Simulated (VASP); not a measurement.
# Basis-set extrapolation of the G₀W₀ gap and valence edge of GaAs with the 1/N law

A G₀W₀ calculation sums over empty states, and the sum converges slowly while its cost climbs steeply. For GaAs, two runs of different basis size are at hand. If the law of the remaining error is known, they should foretell a third, larger run and also the gap of the complete basis, which no run reaches. The first attempt below goes wrong at the valence edge; the error is found and corrected further on.

## Why the error falls as 1/N

High empty states are nearly free electrons. In a cell of volume V, the number of bands up to energy E at one k-point is

N ≈ (V/6π²)(2mE/ħ²)^(3/2)

The slowly converging part of the self-energy is the Coulomb hole, the energy an electron gains by pushing others away. It contains the screened part of the interaction, W − v = vχv. At large wavenumber G each factor v falls as 1/G² and the response χ of nearly free electrons also falls as 1/G², so the product falls as 1/G⁶. The terms missing beyond a cutoff G_c add up to

∫ G² dG / G⁶ ∝ G_c⁻³ ∝ E_c^(−3/2) ∝ 1/N

The last step holds only if bands and screening cutoff rise together; raising one alone leads to a false plateau. For a level or a gap, then,

E(N) = E_∞ + b/N

The missing terms are negative, so levels sink as the basis grows. The coefficient b is larger for a state that samples more electron density. The two band edges therefore sink at different rates, and the error cancels only in part in the gap.

## The runs

All runs are G₀W₀ on PBE with the same k-point mesh. The starting structure came from the Crystallography Open Database. Both band edges lie at Γ, as expected for this direct-gap semiconductor. One further run of the series is left out, because three large, well-spaced ones lie nearest the range where the law should hold.

| quantity | symbol | value | unit | origin |
| --- | --- | --- | --- | --- |
| k-point mesh of the calculation | k | 6×6×6 | – | setting of the run |
| band edges on the mesh: valence top, conduction bottom (fractional k); the true edges may lie off the mesh | k_v, k_c | (0, 0, 0), (0, 0, 0) | – | computed [1] |
| Kohn-Sham gap on the mesh | E_g^KS | 0.5060 | eV | computed [1] |
| bands, run 1 | N_1 | 176 | – | setting of the run |
| screening cutoff, run 1 | E^χ_1 | 140 | eV | setting of the run |
| quasiparticle gap on the mesh, run 1 | E(g,1) | 1.396 | eV | computed [1] |
| shift of the valence top, run 1 | Δ(v,1) | −0.502 | eV | computed [1] |
| bands, run 2 | N_2 | 248 | – | setting of the run |
| screening cutoff, run 2 | E^χ_2 | 180 | eV | setting of the run |
| quasiparticle gap on the mesh, run 2 | E(g,2) | 1.357 | eV | computed [1] |
| shift of the valence top, run 2 | Δ(v,2) | −0.567 | eV | computed [1] |
| bands, run 3 | N_3 | 336 | – | setting of the run |
| screening cutoff, run 3 | E^χ_3 | 220 | eV | setting of the run |

[1] Computed: VASP 6.6.1, plane waves and PAW, G0W0 on PBE.

## First attempt

The variable of the law is 1/N. Between the two runs it changes by

δx = 1/N₁ − 1/N₂ = 1/176 − 1/248 = 0.001650

The coefficient for the gap is

b = (E_g,1 − E_g,2)/δx = (1.396 eV − 1.357 eV)/0.001650 = 23.6 eV

and the gap of the complete basis follows as

E_g,∞ = E_g,2 − b/N₂ = 1.357 eV − 23.6 eV/248 = 1.262 eV

For the valence edge,

b_v = (Δ_v,1 − Δ_v,2)/δx = (−0.502 eV + 0.567 eV)/0.001650 = 39.4 eV

The 248 bands of run 2 far outnumber the few occupied ones, so its valence shift is taken as converged:

Δ_v,∞ = Δ_v,2 = −0.567 eV

## The check and the correction

A converged value should hardly move between the last two runs, yet this one moved by 0.065 eV. Over the same interval 1/N fell by less than a third, so more than two thirds of the original error must remain in run 2. That remainder is b_v/N₂, about 0.16 eV, which is larger than the movement already seen.

The fault was to judge convergence by the number of bands. An error that falls only as 1/N is still large when N is in the hundreds, and it has to be subtracted for the valence edge just as it was for the gap:

Δ_v,∞ = Δ_v,2 − b_v/N₂ = −0.567 eV − 39.4 eV/248 = −0.726 eV

The limit of the gap did not use the faulty value and stands as calculated.

## Prediction for the third run

With N₃ = 336,

E_g,3 = E_g,∞ + b/N₃ = 1.262 eV + 23.6 eV/336 = 1.332 eV

Δ_v,3 = Δ_v,∞ + b_v/N₃ = −0.726 eV + 39.4 eV/336 = −0.609 eV

The gap should thus change from run 2 by

δ = E_g,3 − E_g,2 = 1.332 eV − 1.357 eV = −0.025 eV

The drift of the gap, as a share of the drift of the valence edge, is

|b/b_v| = 23.6/39.4 = 0.60

Since the gap shrinks while the valence edge sinks, the conduction edge must sink faster still.

## Against the larger calculation

| quantity | model | reference value | unit | model less reference |
| --- | --- | --- | --- | --- |
| gap, against run 3 | 1.332 | 1.354 (a) | eV | −0.022 |
| change from run 2 | −0.025 | −0.0028 (a) | eV | −0.0222 |
| valence shift of run 3 | −0.609 | −0.611 (a) | eV | +0.0020 |

(a) Full calculation, as in [1].

The reference is the third run itself, at the same level of theory, so the comparison tests the extrapolation and not the G₀W₀ gap against experiment. The valence edge is predicted to 0.002 eV. The gap is predicted 0.022 eV too low, and its predicted fall is about nine times the computed one.

The data show where the miss lies. The Kohn–Sham gap is the same in all runs, so the movement of the conduction edge is that of the gap plus that of the valence edge. The conduction edge sank by about 0.10 eV from run 1 to run 2, but by only about 0.05 eV from run 2 to run 3, less than half as much. The 1/N law requires about two thirds, because 1/N itself falls about two thirds as far in the second interval as in the first. The valence edge keeps close to that ratio.

It is tempting to blame errors in run 1 that decay faster than 1/N. Such errors would make the descent steeper still among smaller bases. The run left out above, which is smaller than run 1, shows the opposite: between it and run 1 the conduction edge sank, per unit of 1/N, only about half as steeply as between runs 1 and 2. The conduction edge thus moves irregularly, and the two runs used for the fit happen to span an unusually steep stretch. This makes b too large and puts the predicted gap too low. The runs do not identify the cause of the irregularity.

For the complete basis the consequence is more serious than for run 3. Any false part of the difference between runs 1 and 2 enters the limit multiplied by about 2.4. The law's answer of 1.262 eV is therefore not reliable, even as the limit for these potentials and this mesh. A 1/N line through runs 2 and 3 would put the limit only about 0.01 eV below run 3. That line is not secure either, since it rests on the same irregular conduction edge. The valence limit of −0.726 eV is better supported, because run 3 falls close to the line that leads to it.

Measured cost of this study's runs, whether or not they are used above (VASP, PBE, GaAs, 2 atoms, k-mesh 6×6×6, cutoff 430 eV), all on 8 MPI ranks of AMD EPYC 7R43 (Zen 3), shared host:

| run | bands | screening cutoff | wall time |
| --- | --- | --- | --- |
| SCF and bands | – | – | 7 s |
| empty bands | – | – | 7.2 s |
| G0W0 | 104 | 100 eV | 2.3 min |
| G0W0 | 176 | 140 eV | 4.2 min |
| G0W0 | 248 | 180 eV | 6.5 min |
| G0W0 | 336 | 220 eV | 20 min |

Each time is that of one step. Some steps read the files of earlier runs, which need not all be listed here.
